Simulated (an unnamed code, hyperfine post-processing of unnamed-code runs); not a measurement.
**GdTlSe2: paramagnetic NMR shifts**

Aim: the shifts that the unpaired electrons of Gd give to the NMR lines of 77Se and 205Tl in GdTlSe2 at 340 K.

Calculated with the unnamed code; DFT, PBEsol+U, plane-wave PAW, default files (PAW set soft_2), collinear spin, scalar-relativistic.

**1. Set-up**

It takes space group R-3m (No. 166, trigonal). The conventional cell has a = 4.216 Å, b = 4.216 Å, c = 23.176 Å, α = 90.00°, β = 90.00°, γ = 120.00°. Tl has 6 Se at 3.33 Å nearest. Gd has 6 Se at 2.91 Å nearest. Nearest to Se lie 3 Gd at 2.91 Å and 3 Tl at 3.33 Å. Farther neighbours and most contacts between anions are not listed.

The cell is a computed entry of the Materials Project; it need not be the form that is stable at ambient conditions. The run's cell holds 8 atoms, a multiple of the primitive cell, so that one ion can be reversed against another. The atoms were relaxed beforehand at this level of theory at fixed cell, with all moments parallel.

**2. All moments parallel**

With all Gd moments parallel, the spin density at each nucleus is that of the fully magnetised paramagnet. A Hubbard U holds the open shell closer to the ion than the plain functional does, which changes how much spin reaches the ligands.

Input file input.yaml:

```yaml
crystal:
  lattice:
    - [-4.21555908, 7.30156252, 0.0]
    - [-4.21555909, 0.0, 0.0]
    - [-2.10777954, 1.21692709, 7.72528676]
  atoms:
    - { symbol: Tl, position: [0.0, 0.0, 0.0] }
    - { symbol: Tl, position: [0.5, 0.0, 0.0] }
    - { symbol: Gd, position: [0.25, 0.5, 0.5], spin: 7.0 }
    - { symbol: Gd, position: [0.75, 0.5, 0.5], spin: 7.0 }
    - { symbol: Se, position: [0.38233786, 0.76467572, 0.70597284] }
    - { symbol: Se, position: [0.88233786, 0.76467572, 0.70597284] }
    - { symbol: Se, position: [0.11766214, 0.23532428, 0.29402716] }
    - { symbol: Se, position: [0.61766214, 0.23532428, 0.29402716] }
magnetization:
  spin_polarized: true
kpoints:
  mp_grid: { grid: [6, 6, 6] }
scf:
  lower_state_search: "off"
  occupations: { method: fermi_dirac, width: 0.02 }
hamiltonian:
  xc: pbesol
  hubbard: [{ species: Gd, l: f, u_eff: 8 }]
output:
  efg: { contact_densities: true, quadrupole_moments_barn: { Gd: 1.27 } }
  forces: false
  write_density: true
  write_potential: true
  elf: true
  volumetric_format: npy
```

On the command line:

```bash
$ dft run input.yaml --threads 4 --pin off --max-ram 8192MiB --backend cpu --events-out ev --progress --plain --runs-dir out
```

Numbers of over 12 decimals in the logs are rounded to 6 here.

The program printed:

```text
[a pick of lines, long numbers rounded; other set-up, energy and force rows are left out]
Functional definition: PBEsol
Crystal: 8 atoms, lattice volume = 237.786 Å³
Basis set: ecut = 420 eV, 4647 PW (Γ)
Symmetry: 8 space group operations
Magnetic group: BNS 166.97 (UNI 1327), of the structure as read, at distance tolerance 6.2e-5 Å
k-points: 68 of 216
Functional: x = pbesol(κ = 0.804, μ = 0.123457), c = pbesol(β = 0.046)
SCF iter   1: F=—  HF=-62757.149329 eV  |F-HF|=—  |Δ(HF+E_count)|=         —  Δρ=1.48e-1 (↑1.48e-1 ↓8.27e-2)  dr2=1.94e2  dr2_m=1.02e1  M=10.860 μB ∫|m|=11.418 μB  β_m=0.30  ethr=3.10e-3  ⟨swp⟩=5.9  Hψ=37991  notcnv=0  defer=16
preconditioner: auto → Kerker (q_TF=auto, 2.454 Å⁻¹)  [metal: Δε(μ)=0.000 eV  Ē_g=9.099 eV  σ=0.020 eV  W_gap=0.00  n_scr=56 (ndim 8)  ℏωp=20.1 eV  f_vac=0.009  D(μ)=62.31/eV (n_scr^D=1310)]
SCF iter   2: F=—  HF=-62758.905570 eV  |F-HF|=—  |Δ(HF+E_count)|=    1.76e0  Δρ=1.55e-1 (↑8.36e-2 ↓1.55e-1)  dr2=1.52e1  dr2_m=3.04e1  M=14.000 μB ∫|m|=15.014 μB  β_m=1.00  ethr=3.10e-3  ⟨swp⟩=5.9  Hψ=25999  notcnv=0  defer=1302
preconditioner: auto → Resta (q_TF=auto, 2.454 Å⁻¹)  ε∞=4.3  [insulator: Δε(μ)=0.244 eV  Ē_g=11.550 eV  σ=0.020 eV  W_gap=0.99  n_scr=56 (ndim 8)  ℏωp=21.0 eV  f_vac=0.005  D(μ)=0.00/eV (n_scr^D=0)  ε∞_Penn≈4.3]
SCF iter   3: F=—  HF=-62746.268373 eV  |F-HF|=—  |Δ(HF+E_count)|=    1.26e1  Δρ=3.37e-2 (↑1.18e-2 ↓3.37e-2)  dr2=4.98e0  dr2_m=4.46e-1  M=14.000 μB ∫|m|=14.805 μB  β_m=1.00  ethr=3.10e-3  ⟨swp⟩=4.9  Hψ=27712  notcnv=0  defer=1248
SCF iter   4: F=—  HF=-62749.332795 eV  |F-HF|=—  |Δ(HF+E_count)|=    3.06e0  Δρ=7.33e-3 (↑7.33e-3 ↓6.29e-3)  dr2=2.11e-1  dr2_m=4.26e-2  M=14.000 μB ∫|m|=14.564 μB  β_m=0.30  ethr=3.10e-3  ⟨swp⟩=4.0  Hψ=26956  notcnv=0  defer=1239
SCF iter   5: F=—  HF=-62751.909215 eV  |F-HF|=—  |Δ(HF+E_count)|=    2.58e0  Δρ=5.04e-3 (↑3.95e-3 ↓5.04e-3)  dr2=1.22e-1  dr2_m=8.86e-3  M=14.000 μB ∫|m|=14.559 μB  β_m=0.61  ethr=1.68e-4  ⟨swp⟩=4.3  Hψ=25315  notcnv=0  defer=1221
SCF iter   6: F=—  HF=-62754.484354 eV  |F-HF|=—  |Δ(HF+E_count)|=    2.58e0  Δρ=1.90e-3 (↑1.14e-3 ↓1.90e-3)  dr2=3.35e-2  dr2_m=5.38e-4  M=14.000 μB ∫|m|=14.514 μB  β_m=0.55  ethr=9.70e-5  ⟨swp⟩=5.3  Hψ=28123  notcnv=0  defer=1257
SCF iter   7: F=—  HF=-62754.462006 eV  |F-HF|=—  |Δ(HF+E_count)|=   2.23e-2  Δρ=1.20e-3 (↑1.20e-3 ↓8.08e-4)  dr2=3.73e-3  dr2_m=1.51e-3  M=14.000 μB ∫|m|=14.496 μB  β_m=0.77  ethr=2.66e-5  ⟨swp⟩=6.3  Hψ=27460  notcnv=0  defer=1277
SCF iter   8: F=—  HF=-62754.462615 eV  |F-HF|=—  |Δ(HF+E_count)|=   6.08e-4  Δρ=2.42e-4 (↑2.42e-4 ↓2.36e-4)  dr2=5.63e-4  dr2_m=2.94e-5  M=14.000 μB ∫|m|=14.492 μB  β_m=0.89  ethr=2.96e-6  ⟨swp⟩=3.8  Hψ=18447  notcnv=0  defer=1268
SCF iter   9: F=—  HF=-62754.462965 eV  |F-HF|=—  |Δ(HF+E_count)|=   3.51e-4  Δρ=6.39e-5 (↑6.39e-5 ↓5.87e-5)  dr2=7.53e-5  dr2_m=2.73e-7  M=14.000 μB ∫|m|=14.490 μB  β_m=0.94  ethr=4.47e-7  ⟨swp⟩=2.8  Hψ=21078  notcnv=0  defer=1267
SCF iter  10: F=—  HF=-62754.462921 eV  |F-HF|=—  |Δ(HF+E_count)|=   4.41e-5  Δρ=3.07e-5 (↑2.98e-5 ↓3.07e-5)  dr2=1.31e-5  dr2_m=6.70e-9  M=14.000 μB ∫|m|=14.490 μB  β_m=0.86  ethr=5.97e-8  ⟨swp⟩=2.0  Hψ=19973  notcnv=0  defer=1266
SCF iter  11: F=—  HF=-62754.462923 eV  |F-HF|=—  |Δ(HF+E_count)|=   1.60e-6  Δρ=8.67e-6 (↑8.06e-6 ↓8.67e-6)  dr2=1.15e-6  dr2_m=8.90e-9  M=14.000 μB ∫|m|=14.490 μB  β_m=0.82  ethr=1.04e-8  ⟨swp⟩=2.2  Hψ=19128  notcnv=0  defer=1266
SCF iter  12: F=—  HF=-62754.462923 eV  |F-HF|=—  |Δ(HF+E_count)|=   4.60e-7  Δρ=4.00e-6 (↑3.41e-6 ↓4.00e-6)  dr2=1.58e-7  dr2_m=1.67e-9  M=14.000 μB ∫|m|=14.490 μB  β_m=0.91  ethr=9.15e-10  ⟨swp⟩=2.0  Hψ=18741  notcnv=0  defer=1266
SCF iter  13: F=-62754.462923 eV  HF=-62754.462923 eV  |F-HF|=6.55e-11  |Δ(HF+E_count)|=   1.88e-7  Δρ=9.35e-7 (↑9.35e-7 ↓8.18e-7)  dr2=6.07e-9  dr2_m=7.14e-10  M=14.000 μB ∫|m|=14.490 μB  ethr=7.94e-11  ⟨swp⟩=11.3  Hψ=48400  notcnv=0
SCF 1 converged in 13 iterations: F = -62754.462923 eV  dr2 = 6.07e-9
SCF converged after 13 iterations
Magnetization: 14.0000 μB (70.0000 up, 56.0000 down)
Absolute magnetization: 14.4802 μB (∫|ρ↑−ρ↓|, with the PAW one-centre terms)
Per-site moments (μB) at R_I (Å): [(-0.00834439, 1.373266), (-0.00834439, 1.373266), (7.019762, 1.199486), (7.019762, 1.199486), (-0.042508, 1.199486), (-0.042508, 1.199486), (-0.042508, 1.199486), (-0.042508, 1.199486)]
Free energy (F): -62754.462923 eV
Fermi energy:    9.277508 eV
--- PAW observables at the nuclei: V_zz in 10²¹ V/m², potentials from the cell's mean, atoms counted from 1 ---
  atom   1  Tl V_zz =    -5.979763   η = 0.0027   by run symmetry: allowed
            electrostatic potential = -17131.460441 V   contact ρ = 15264842.730614 e/Å³   contact ρ_s (e/Å³): all electrons -2.414610, valence -2.415004
  atom   2  Tl V_zz =    -5.979763   η = 0.0027   by run symmetry: allowed
            electrostatic potential = -17131.460441 V   contact ρ = 15264842.730614 e/Å³   contact ρ_s (e/Å³): all electrons -2.414610, valence -2.415004
  atom   3  Gd V_zz =    +2.192445   η = 0.0208   by run symmetry: allowed   C_q = +67.3266 MHz
            electrostatic potential = -11772.432729 V   contact ρ = 3977473.397853 e/Å³   contact ρ_s (e/Å³): all electrons +6.101238, valence +77.749595
  atom   4  Gd V_zz =    +2.192445   η = 0.0208   by run symmetry: allowed   C_q = +67.3266 MHz
            electrostatic potential = -11772.432729 V   contact ρ = 3977473.397853 e/Å³   contact ρ_s (e/Å³): all electrons +6.101238, valence +77.749595
  atom   5  Se V_zz =    +2.469729   η = 0.0350   by run symmetry: allowed
            electrostatic potential = -4712.109343 V   contact ρ = 262392.777076 e/Å³   contact ρ_s (e/Å³): all electrons -0.327001, valence -0.266949
  atom   6  Se V_zz =    +2.469729   η = 0.0350   by run symmetry: allowed
            electrostatic potential = -4712.109343 V   contact ρ = 262392.777076 e/Å³   contact ρ_s (e/Å³): all electrons -0.327001, valence -0.266949
  atom   7  Se V_zz =    +2.469729   η = 0.0350   by run symmetry: allowed
            electrostatic potential = -4712.109343 V   contact ρ = 262392.777076 e/Å³   contact ρ_s (e/Å³): all electrons -0.327001, valence -0.266949
  atom   8  Se V_zz =    +2.469729   η = 0.0350   by run symmetry: allowed
            electrostatic potential = -4712.109343 V   contact ρ = 262392.777076 e/Å³   contact ρ_s (e/Å³): all electrons -0.327001, valence -0.266949
--- Band table (eV; the first three rows and the last of 136) ---
  k-point 0 ↑: bands = ["-38.2568", "-38.2559", "-38.2558", "-38.2558", "-38.2558", "-38.2557", "-38.2557", "-38.2556", "-38.2556", "-38.2555", "-38.2555", "-38.2554", "-38.2432", "-38.2429", "-38.2429", "-38.2429", "-38.2429", "-38.2429", "-38.2428", "-38.2427", "-36.8203", "-36.8135", "-14.2566", "-14.2164", "-14.1740", "-14.1291", "-14.0967", "-14.0965", "-4.0930", "-3.5356", "-3.4461", "-3.4027", "-2.2868", "-2.2 [...]
  k-point 1 ↑: bands = ["-38.2568", "-38.2559", "-38.2558", "-38.2558", "-38.2557", "-38.2557", "-38.2557", "-38.2556", "-38.2556", "-38.2555", "-38.2555", "-38.2554", "-38.2432", "-38.2429", "-38.2429", "-38.2429", "-38.2429", "-38.2429", "-38.2428", "-38.2427", "-36.8203", "-36.8135", "-14.2566", "-14.2164", "-14.1740", "-14.1291", "-14.0967", "-14.0965", "-4.0705", "-3.5757", "-3.4336", "-3.4000", "-2.2872", "-2.2 [...]
  k-point 2 ↑: bands = ["-38.2568", "-38.2558", "-38.2558", "-38.2558", "-38.2557", "-38.2557", "-38.2557", "-38.2556", "-38.2556", "-38.2555", "-38.2555", "-38.2554", "-38.2432", "-38.2429", "-38.2429", "-38.2429", "-38.2429", "-38.2429", "-38.2428", "-38.2427", "-36.8203", "-36.8135", "-14.2566", "-14.2164", "-14.1740", "-14.1291", "-14.0967", "-14.0965", "-4.0181", "-3.6208", "-3.5028", "-3.3425", "-2.2879", "-2.2 [...]
  k-point 67 ↓: bands = ["-38.2631", "-38.2631", "-38.2628", "-38.2628", "-38.2628", "-38.2628", "-38.2628", "-38.2628", "-38.2627", "-38.2627", "-38.2626", "-38.2626", "-38.2507", "-38.2507", "-38.2506", "-38.2506", "-38.2506", "-38.2506", "-38.2506", "-38.2506", "-33.7297", "-33.7297", "-12.0272", "-12.0272", "-11.9465", "-11.9465", "-11.9266", "-11.9266", "-3.5023", "-3.4764", "-3.4545", "-3.4238", "-2.2528", "-2. [...]
Occupation matrices written to <dir>
```

It took 77 s on 4 threads of Arm Neoverse V1, shared host; peak memory 2.5 GiB.

The cell holds 14.00 μB on 2 Gd, so S = 3.50. The contact field is B = (2μ₀/3) μB ρ_s, 7.769 T for 1 e/Å³, and A_iso = γB/(2πS) sums over all ions. The valence part leaves out the polarisation of the shells that the files keep in the core (H has none; for Li and Na most or all inner electrons count as valence):

```
site  atom  atoms in cell                                   links to Gd  field (T)  valence part (T)  A_iso (MHz)
  Se     5              4                      bonded to 3 Gd at 2.91 Å      -2.54             -2.07        -5.92
  Tl     1              2  12 Gd through links of 94° (12) and 170° (6)      -18.8             -18.8         -134
```

Spin density in the ac plane at fractional y = 0.000, with atoms of Tl within 0.2 Å of it.

Ten even steps from '0' (-6.56 × 1e-3 e/Å³) to '9' (2.13 × 1e-3 e/Å³), each cell a mean:
```
776677777667776677777667
666667777666666667777666
666666666666666666666666
666666555666666666555666
676654434456676654434456
677653211246677653211246
677653100135677653100135
777765210135777765210135
888887543457788887543456
999998877778999998877778
999999999999999999999999
999999999999999999999999
988888999999998888999999
876556788888876556788888
753212467887753212467887
642000256777642000256777
653100246777653100246677
654322346677654322346677
666555556666666555556666
666666666666666666666666
666666666666666666666666
766677776667766677776667
876677776677876677776677
```
Columns run along a (8.4 Å), rows up along c (8.1 Å). Atoms in or near the plane, at fractional coordinates: Tl at (0.00, 0.00), Tl at (0.50, 0.00).

**3. One ion reversed at a time**

Above the ordering point the moments are not free: their couplings set the Weiss constant, which scales every shift. Reversing one ion measures these couplings, and shows at once how much of each shift that ion sends.

input.yaml, as its differences from that of step 2:

```diff
@@ -8,3 +8,3 @@
     - { symbol: Tl, position: [0.5, 0.0, 0.0] }
-    - { symbol: Gd, position: [0.25, 0.5, 0.5], spin: 7.0 }
+    - { symbol: Gd, position: [0.25, 0.5, 0.5], spin: -7.0 }
     - { symbol: Gd, position: [0.75, 0.5, 0.5], spin: 7.0 }
@@ -27,5 +27 @@
   forces: false
-  write_density: true
-  write_potential: true
-  elf: true
-  volumetric_format: npy
```

The program printed:

```text
[a pick of lines, long numbers rounded; other set-up, energy and force rows are left out]
[...]
atom   1  Tl V_zz =    -5.971887   η = 0.0001   by run symmetry: allowed
[...]
atom   2  Tl V_zz =    -5.971887   η = 0.0001   by run symmetry: allowed
[...]
atom   3  Gd V_zz =    +2.205335   η = 0.0072   by run symmetry: allowed   C_q = +67.7224 MHz
[...]
atom   4  Gd V_zz =    +2.205335   η = 0.0072   by run symmetry: allowed   C_q = +67.7224 MHz
[...]
atom   5  Se V_zz =    +2.475658   η = 0.0371   by run symmetry: allowed
[...]
atom   6  Se V_zz =    +2.475658   η = 0.0371   by run symmetry: allowed
[...]
atom   7  Se V_zz =    +2.475658   η = 0.0371   by run symmetry: allowed
[...]
atom   8  Se V_zz =    +2.475658   η = 0.0371   by run symmetry: allowed
[...]
Occupation matrices written to <dir>
```

It took 35 s on 4 threads; peak memory 2.4 GiB.

The parallel state has -62754.4629 eV at zero smearing. Each flip reverses one ion with all its periodic images. It gives an energy and, by half the change of the contact field, the share of that set of ions in each shift at 340 K (ppm; atoms of one site can get unlike shares):

```
atom reversed  energy (eV)  change (meV)             Se      Tl
          Gd3  -62754.4667          -3.8  -9590 / -5470  -55600
```

In mean-field theory Θ = ΔE (S + 1) / (6 S k_B): Θ = -9 K. Couplings between an ion and its own images are missing, and in this cell images lie no farther than 1.2 times the shortest distance between magnetic ions, so couplings that may matter are lost and this Θ is not relied on. Θ = 0 is used for the shifts.

**4. The ladder of functionals**

Spin transfer to the ligands hangs on how far the functional delocalises the open shell, so other levels show how much the fields depend on it.

Contact fields (T) with all moments parallel; times on 4 threads of Arm Neoverse V1, shared host. B3LYP ran on a 4×4×4 mesh, against 6×6×6 for the first row. Each level takes the cutoff that its files ask for.

```
            level  moment (μB)     time     Se     Tl
PBEsol +U Gd 8 eV        14.00     77 s  -2.54  -18.8
           r2SCAN        14.00  3.7 min  -3.72  -16.3
   LDA +U Gd 4 eV        14.00  1.9 min  -2.36  -15.8
            B3LYP        14.00  6.6 min  -1.97  -13.6
```

**5. Shifts at temperature**

The shift is δ = B · g μB (S + 1) / (3 k_B (T − Θ)) with g = 2; at 340 K and Θ = 0 K one tesla gives 5927 ppm. The anisotropy is a sum over point dipoles on the Gd ions, scaled alike; on atoms bound to Gd, spin in their own p shell adds an anisotropy that this leaves out.

```
site  nucleus  δ_iso (ppm)  reduced anisotropy (ppm)  asymmetry
  Se     77Se       -15100                      -928       0.00
  Tl    205Tl      -111000                      2510       0.00
```

The reduced anisotropy is δ_zz − δ_iso, with zz the principal value farthest from δ_iso. The flips give a small Θ, as is common among 4f⁷ ions.

205Tl MAS at 7.05 T (176.1 MHz), 62.5 kHz, 340 K; contact and dipolar shift alone, no orbital or quadrupolar part; lines under 1.5 % of the strongest are left out. Lines of the NMR spectrum (strongest = 100):

```
position (ppm)      label  intensity
     -112963.7      Tl -5        5.4
     -112608.7      Tl -4         27
     -112253.8      Tl -3         91
     -111898.8      Tl -2        100
     -111543.8      Tl -1         58
     -111188.9  Tl centre         22
     -110833.9      Tl +1         35
     -110478.9      Tl +2         41
     -110124.0      Tl +3         18
     -109769.0      Tl +4         40
     -109414.0      Tl +5         29
     -109059.1      Tl +6         19
     -108704.1      Tl +7        8.0
     -108349.1      Tl +8        2.9
```

**6. Summary of results**

```json
{"spin of Gd": "3.50", "Weiss constant, mean field (rough, not used)": "-9 K", "77Se contact shift at 340 K, Θ = 0 K": "-15100 ppm", "205Tl contact shift at 340 K, Θ = 0 K": "-111000 ppm"}
```

At 340 K the Gd moments shift 77Se on Se by -15100 ppm and 205Tl on Tl by -111000 ppm, scaled with a pure Curie law. No measured Weiss constant is at hand, and the one from single flips is too rough to scale with, so the shifts are given for a pure Curie law; each 30 K of Θ would move them by about 9 %. The flip reverses only 4 of the 6 nearest couplings; if all are alike and farther ones are small, Θ would be near -14 K, and at 340 K every shift would be 0.96 times the value at Θ = 0. The calculated Θ of -9 K would multiply them by 0.97. Over the levels shown that keep the moment, the field at Se runs from -3.72 T (r2SCAN) to -1.97 T (B3LYP). 2 further runs of this session (trial settings, or flips that did not finish) are not shown. All this holds only well above the ordering temperature and the strongest exchange, neither of which is computed. The orbital (chemical) shift and the pseudocontact shift from g anisotropy are not included. The contact density that the log prints at Gd itself is not to be used: it has the opposite sign to measured fields of 4f⁷ ions. Fields at its neighbours can be tens of per cent off. For anions bound to the magnetic ion the point-dipole anisotropy lacks the spin in their own p orbitals, and their lines are broad and relax fast. The dipole sum is for a spherical crystallite; bulk susceptibility, which broadens real lines, is left out.

[Logs are printed without paths, hosts, clocks, repeated set-up lines and the standing remarks that a program may print on its own settings, such as how far it seeks lower states.]

[Hosts, paths, dates, database ids (printed as entryN), source tags and the programs' standing remarks are cut or masked in the printed files.]
